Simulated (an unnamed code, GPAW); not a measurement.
BaHfO3 (P4mm):

```cif
data_structure
_symmetry_space_group_name_H-M 'P 1'
_symmetry_Int_Tables_number 1
_cell_length_a 4.1696
_cell_length_b 4.1696
_cell_length_c 4.1704
_cell_angle_alpha 90.000
_cell_angle_beta 90.000
_cell_angle_gamma 90.000
_cell_volume 72.50
loop_
_atom_site_label
_atom_site_type_symbol
_atom_site_fract_x
_atom_site_fract_y
_atom_site_fract_z
_atom_site_occupancy
Hf1 Hf 0.00000 0.00000 0.49788 1
Ba1 Ba 0.50000 0.50000 0.99642 1
O1 O 0.00000 0.00000 0.99794 1
O2 O 0.50000 0.00000 0.49889 1
O3 O 0.00000 0.50000 0.49889 1
```

**Question.** How large are the leading components of χ(2) far below the gap, by density functional theory with PBE, without spin-orbit coupling?

**Answer.** By program:

```csv
component,"GPAW, PBE, without local fields, mesh 8×8×8 (pm/V)","unnamed code, PBE, with local fields (pm/V)"
xxz,0.1,-
zxx,0.0,-
zzz,0.1,0.1
```

Sizes are given without sign; a dash marks a component that a run didn't give. The space group P4mm has no centre of inversion. Far below the gap xxz and zxx should agree (Kleinman symmetry); where they don't, the sum isn't converged. The columns differ in physics, since local fields as a rule lower χ(2), and sums over mesh points converge slowly, so differences of tens of per cent are common.

Wall times in the study that this comes from, which may hold more runs than are used here (PBE, BaHfO3, 5 atoms), on shared hosts:

| program | run | k-mesh | cutoff | hardware | wall time |
| --- | --- | --- | --- | --- | --- |
| unnamed code | SCF and bands | 6×6×6 | 420 eV | 4 threads of Arm Neoverse V2 | 4.9 s |
| unnamed code | dielectric response | 6×6×6 | 420 eV | 4 threads of Arm Neoverse V2 | 3.4 min |

Each time is that of one step. Some steps read the files of earlier runs, which need not all be listed here.

[Logs are printed without paths, hosts, clocks, repeated set-up lines and the standing remarks that a program may print on its own settings, such as how far it seeks lower states.]
